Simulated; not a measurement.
# Hf_Zn in ZnS (F-43m), charge +2, part 2 of 2

How does the lattice of ZnS (F-43m) respond to Hf_Zn at charge +2, and which states lie at the filling edge? The model is a cell of 54 host atoms with 1 Zn taken out and 1 Hf put in.

Plane-wave PAW DFT, r2SCAN; relaxation and single points of a defect supercell at fixed charge in a uniform background.

So far: The structure; Geometry, r2SCAN.

## 3. Single point

Level of this step: plane-wave PAW DFT, r2SCAN; single point of a charged defect supercell on the structure relaxed with r2SCAN; PAW set soft_1.

The relaxed structure is kept and the sampling changed to a 2×2×2 shifted mesh. This run also reports how far each state near the gap is spread.

The sampling is now a 2×2×2 shifted mesh.

File qp2.point/input.yaml:

```yaml
crystal:
  checkpoint: "../qp2.relax.run"
  host: checkpoint
total_charge: 2
basis:
  ecutwfc: 500
  xc_grid: 2
hamiltonian:
  xc: r2scan
  pseudopotentials: { kind: paw, paw: { folder: soft_1 } }
kpoints:
  mp_grid: { grid: [2, 2, 2], shift: [0.5, 0.5, 0.5] }
scf:
  occupations: { method: fermi_dirac, width: 0.01 }
  max_iter: 80
output:
  forces: true
  eigenvalues: true
  charged_corrections:
    epsilon: 6.09
    static_epsilon: 9.21
    defect_position: [0.666667, 0.333333, 0.666667]
  eigenstates: { localisation: true }
  populations: true
  band_densities: [{ bands: [v1, v1] }, { bands: [c1, c1] }]
  write_density: true
  write_potential: true
  volumetric_format: npy
checkpoint:
  read: "../qp2.relax.run"
  write: "../qp2.point.run"
  compress: false
  write_wavefunctions: false
  write_every: 100000
```

Launch:

```
> dft run input.yaml --threads 4 --pin off --max-ram 15073MiB --backend cpu --events-out ev --progress --plain --runs-dir out
```

Numbers of over 12 decimals in the logs are rounded to 6 here.

Output:

```text
[...]
crystal.checkpoint: the structure is that of <dir>, a `relax` run, at its step 6: its result, under r2scan at a charge of 2 e; 54 atoms read, 0 with a starting moment; crystal.structure_sha256 for this input is
[...]
Crystal: 54 atoms, lattice volume = 1057.178 Å³
Basis set: ecut = 500 eV, 26813 PW (Γ), exchange–correlation on 180×180×180 points (8 copies of the dense FFT grid, shifted against one another)
Bands: 303, of which v1, the nominal top of the filled ones, is band 249 counted from 1 (248 counted from 0)
Symmetry: 1 space group operations
[...]
k-points: 4 of 8 (time reversal used)
[...]
Stability of the state it starts from, as read at its close in the unpolarized treatment: not read negative (Ritz values of 1 − χ₀K, real part plus size of imaginary part, from 0.99 to 1.0, by its mixing steps under no symmetry)
[...]
SCF iter   8: F=-126726.326851 eV  HF=-126726.326851 eV  |F-HF|=8.15e-9  |Δ(HF+E_count)|=   2.57e-7  Δρ=2.47e-6  dr2=4.80e-8  dr2_τ=3.04e-9  ethr=2.01e-11  ⟨swp⟩=17.0  Hψ=13002  notcnv=0
SCF 1 converged in 8 iterations: F = -126726.326851 eV  dr2 = 4.80e-8
[...]
SCF converged after 8 iterations
Free energy (F): -126726.326851 eV
[...]
Internal energy: -126726.326851 eV  (E = F + TS)
E sigma→0 (E₀):  -126726.326851 eV
Fermi energy:    6.994151 eV
[...]
--- Forces (eV/Å), atoms counted from 1 ---
  atom   1  Zn     0.02859297     0.02475786     0.02875424
  atom   2  S     -0.03254474     0.02224833    -0.03382783
  [... 2 atoms left out ...]
  atom   5  Zn     0.01739178     0.03030030    -0.00010125
  [... 5 atoms left out ...]
  atom  11  Zn     0.02040452     0.00580825     0.00650227
  [... 10 atoms left out ...]
  atom  22  S     -0.07449606    -0.07087754    -0.07633767
  [... 1 atom left out ...]
  atom  24  S      0.04912426     0.04791191     0.00964910
  [... 3 atoms left out ...]
  atom  28  S      0.05661459     0.00439482     0.05884848
  [... 11 atoms left out ...]
  atom  40  S      0.00935641     0.05172262     0.05217822
  atom  41  Zn     0.03539887     0.01971489     0.03512738
  [... 1 atom left out ...]
  atom  43  Zn     0.00615774     0.01005420     0.01859831
  [... 1 atom left out ...]
  atom  45  Zn     0.02902051     0.03085682     0.02064940
  [... 1 atom left out ...]
  atom  47  Hf    -0.08093501    -0.08139678    -0.07569553
  [... 7 atoms left out ...]
  max |Σ_I F_I| component: 5.56e-4 eV/Å
--- Charged-cell corrections in eV (Makov–Payne, q = +2.000 e, ε = 6.090 of the electrons, 9.210 with the ions) ---
[...]
E_corr1          = +1.340772  (monopole, q²α_M/2εL)
  F Makov-Payne    = n/a  (the rows are of the electrons' constant alone; dft place-levels tells what screens the charge)
[...]
--- Band table (eV) ---
[...]
[... further k-points left out ...]
--- Löwdin populations: 54 sites ---
  site symbol       q [e]
     0     Zn     10.6654
     1      S      7.1049
  [... 2 atoms left out ...]
     4     Zn     10.6686
  [... 5 atoms left out ...]
    10     Zn     10.6694
  [... 10 atoms left out ...]
    21      S      6.7825
  [... 1 atom left out ...]
    23      S      6.7879
  [... 3 atoms left out ...]
    27      S      6.7875
  [... 11 atoms left out ...]
    39      S      6.7878
    40     Zn     10.6692
  [... 1 atom left out ...]
    42     Zn     10.6694
  [... 1 atom left out ...]
    44     Zn     10.6691
  [... 1 atom left out ...]
    46     Hf     25.0815
  [... 7 atoms left out ...]
  spilling = 0.009788 (of n_electrons = 498.000000)
--- Band densities, each state counted as filled ---
  window                                       electrons  max residual (eV)  cut levels
  bands: [v1, v1]                               2.000000             1.6e-9           1
  bands: [c1, c1]                               2.000000             2.7e-4           1
```

Run time: 2.7 min. Hardware: 4 threads of Intel Xeon 6975P-C (Granite Rapids), shared host; peak memory 7.3 GiB.

Under r2SCAN at a 2×2×2 shifted mesh the largest force component on this structure is 0.08 eV/Å.

States next to the filling edge at the first k-point, on the run's own zero (eigenstates.tsv). The participation number counts the atoms that a state is spread over, of 54; bands count from 0.

```tsv
spin	band	energy (eV)	occupation	participation	largest share on	share
both	243	5.176	2.00	33.7	S6	0.04
both	244	5.312	2.00	34.5	S14	0.06
both	245	5.342	2.00	39.0	S14	0.05
both	246	5.343	2.00	39.0	S14	0.05
both	247	5.767	2.00	33.9	S18	0.05
both	248	5.767	2.00	33.9	S50	0.05
both	249	8.223	0.00	3.3	Hf47	0.53
both	250	8.223	0.00	3.3	Hf47	0.53
both	251	8.889	0.00	8.4	Hf47	0.32
both	252	9.067	0.00	30.0	Hf47	0.13
both	253	9.076	0.00	5.1	Hf47	0.41
```

Under r2SCAN at the first k-point of a 2×2×2 shifted mesh, the highest filled state is spread over 34 of 54 atoms, and the lowest empty one, 2.46 eV above it, is spread over 3 of 54 atoms.

Löwdin populations of the atoms near the centre, and their excess over far atoms of the same element, which can also hold differences between inequivalent host sites (the log counts sites from 0):

```tsv
atom	distance from the centre (Å)	electrons	excess
Hf47	0.04	25.082	-
S22	2.36	6.783	-0.327
S40	2.41	6.788	-0.322
S28	2.41	6.787	-0.322
S24	2.41	6.788	-0.322
Zn11	3.90	10.669	0.003
Zn43	3.90	10.669	0.003
Zn45	3.91	10.669	0.003
```

Smooth density of the highest filled band in the ac plane at fractional y = 0.333, through the centre, with atoms of Zn and Hf within 0.45 Å of it.

Ten steps, logarithmic in the rise over the least value, from '0' (0.00 × 1e-2 Å⁻³) to '9' (3.83 × 1e-2 Å⁻³), each cell a mean:
```
87324543116620133210057424553105
34225676411220134431001224676520
00024678642000124542000024678753
20002467764200012332100002467764
31001245654210001222100000135554
11000012232210000112220000012222
40000000155200001122221000000135
95011110069610011122222210000027
76213332027620012211122221100001
23223555312321023321122222222100
00013567642000012332212111244431
10001467764200001233211101234442
10000235654210000012110000012332
00000013333210000000000000000110
10000001355200110012210001000122
74112211369841232113686222321147
87324442127962455421478524553115
23124665411432467652002225676520
10024677641112357764200024678753
21002467653100134665320002467764
21000234543200012334321000134554
10000011222100000012110000001222
30000000255100000013541001000245
95112210269610011002697312220159
```
Columns run along a (11.4 Å), rows up along c (11.4 Å). Atoms in or near the plane, at fractional coordinates: Zn at (0.00, 0.00), Zn at (0.00, 0.32), Zn at (0.00, 0.67), Zn at (0.32, 0.00), Zn at (0.33, 0.33), Zn at (0.32, 0.67), Zn at (0.67, 0.00), Zn at (0.67, 0.32), Hf at (0.67, 0.67).

Smooth density of the lowest empty band in the ac plane at fractional y = 0.333, through the centre, with atoms of Zn and Hf within 0.45 Å of it.

Values in Å⁻³, 13 rows by 16 columns, each cell a mean:
```
0.00 0.00 0.00 0.00 0.00 0.00 0.01 0.01 0.00 0.01 0.01 0.00 0.00 0.00 0.00 0.00
0.00 0.00 0.00 0.00 0.00 0.00 0.00 0.00 0.00 0.00 0.00 0.00 0.00 0.00 0.00 0.00
0.00 0.00 0.00 0.00 0.00 0.00 0.00 0.00 0.01 0.03 0.03 0.01 0.00 0.00 0.00 0.00
0.00 0.00 0.00 0.00 0.00 0.00 0.00 0.00 0.02 0.08 0.10 0.08 0.02 0.00 0.00 0.00
0.01 0.00 0.00 0.00 0.00 0.01 0.00 0.00 0.01 0.05 0.11 0.11 0.05 0.01 0.00 0.01
0.01 0.00 0.00 0.00 0.00 0.00 0.00 0.01 0.00 0.01 0.04 0.06 0.04 0.01 0.00 0.01
0.00 0.00 0.00 0.00 0.00 0.00 0.00 0.00 0.01 0.01 0.00 0.01 0.01 0.00 0.00 0.01
0.01 0.00 0.00 0.00 0.00 0.00 0.00 0.00 0.00 0.01 0.00 0.00 0.00 0.00 0.00 0.01
0.01 0.00 0.00 0.00 0.00 0.00 0.00 0.00 0.00 0.00 0.01 0.00 0.00 0.00 0.00 0.00
0.00 0.00 0.00 0.00 0.00 0.00 0.00 0.00 0.00 0.00 0.00 0.00 0.00 0.00 0.00 0.00
0.00 0.00 0.00 0.00 0.00 0.00 0.00 0.00 0.00 0.00 0.00 0.00 0.00 0.00 0.00 0.00
0.00 0.00 0.00 0.00 0.00 0.00 0.00 0.00 0.00 0.00 0.00 0.00 0.00 0.00 0.00 0.00
0.00 0.00 0.00 0.00 0.00 0.01 0.01 0.00 0.00 0.00 0.01 0.00 0.00 0.00 0.00 0.00
```
Columns run along a (11.4 Å), rows up along c (11.4 Å). Atoms in or near the plane, at fractional coordinates: Zn at (0.00, 0.00), Zn at (0.00, 0.32), Zn at (0.00, 0.67), Zn at (0.32, 0.00), Zn at (0.33, 0.33), Zn at (0.32, 0.67), Zn at (0.67, 0.00), Zn at (0.67, 0.32), Hf at (0.67, 0.67).

Electrostatic potential energy in the ac plane at fractional y = 0.333, through the centre, with atoms of Zn and Hf within 0.45 Å of it. With pseudopotentials it is smooth inside the atoms' cores, unlike the true potential.

Ten even steps from '0' (-58 eV) to '9' (10 eV), each cell a mean:
```
01489999841037999998510269999962
54689878887568998789875679987897
99999976799999998778999999986789
99999998899999999888999999998889
99999999999999999988899999999999
89999999778999999876678999999877
36899998422589999864445789999742
01599998500058999975465579999840
11479999841037999987455468999973
65689878887568998788765568888898
99999976799999998768988888987789
99999998889999999878999999998789
99999999999999999999999999999999
99999999878999999998899999999988
58999998632589999986447999999854
03799999610048999985101589999730
00489999851026999997300279999961
43589878887557998788853479987887
98899876799999998768998899986789
99999998889999999888999999998889
99999999999999999999999999999999
99999998778999999997789999999888
47999998422589999985225899999732
02799998400158999985100489999730
```
Columns run along a (11.4 Å; values clipped at the 3rd and 97th percentile), rows up along c (11.4 Å). Atoms in or near the plane, at fractional coordinates: Zn at (0.00, 0.00), Zn at (0.00, 0.32), Zn at (0.00, 0.67), Zn at (0.32, 0.00), Zn at (0.33, 0.33), Zn at (0.32, 0.67), Zn at (0.67, 0.00), Zn at (0.67, 0.32), Hf at (0.67, 0.67).

From the caveats of place-levels on the r2SCAN run of this state at a 2×2×2 shifted mesh, each cut to its opening words:

- charge +2: it parts from the run that its charge is read beside by 2 carriers, of which the mean alone is read, by its potential at epsilon 6.09, taken for that of held [...]
- charge +2: its alignment with the host at atomic sites is doubtful: the mean over the far sites moves by -0.1022 eV from their farther parts to their nearer, more than [...]

## 4. Summary of results

* charge: +2
* total moment: none, the run has no spin polarisation
* energy gained in the first finished relaxation of this state as set up: 1.44 eV, from the randomly displaced start
* largest displacement from the ideal sites: 0.12 Å
* neighbours of Hf47: S 2.40, S 2.40, S 2.40, S 2.40, Zn 3.87, Zn 3.87, Zn 3.87, Zn 3.91, Zn 3.91, Zn 3.91, Zn 3.91, Zn 3.91, Zn 3.91 Å
* correction by place-levels, image charge and alignment (r2SCAN): 1.30 eV
* move of Hf47 off its site: 0.05 Å
* highest filled state at the first k-point: spread over 34 of 54 atoms
* lowest empty state at the first k-point: 2.46 eV above it, spread over 3 of 54 atoms

In words: At charge +2 the cell relaxes by 1.44 eV from its start (a figure that depends in part on that start) in its first finished relaxation; after the last one (r2SCAN) atoms stand up to 0.12 Å from the ideal sites; at the first k-point the highest filled state is spread over 34 of 54 atoms and the lowest empty one lies 2.46 eV above it. place-levels (r2SCAN) holds charge +2 at 0 μB, and puts (+2/+1) at 1.75 eV above the valence top, with a gap of 2.70 eV. The energy fell by 1.435 eV from the randomly displaced start; against the sites as typed, Zn25 ends farthest off, by 0.12 Å, once the mean shift is taken out. Against a neutral run at the same places, place-levels reads the difference in charge as narrow (1.52 Å where it is widest against the cell, wide from 1.62 Å); the carrier so read can be that of either run. Keep in mind: r2SCAN makes the gap too small and tends to spread out bound carriers; spin–orbit coupling, which can matter with heavy atoms, is left out.

[Logs are printed without paths, hosts, clocks, repeated set-up lines and the standing remarks that a program may print on its own settings, such as how far it seeks lower states.]

[Hosts, paths, dates, database ids (printed as entryN), source tags and the programs' standing remarks are cut or masked in the printed files.]

[A defect's name tells the site on which it was built; relaxed atoms can leave that site.]

[For some hosts the program warned that the k-mesh of the response run may be too coarse for force constants and the static dielectric constant; such warnings are not shown here.]
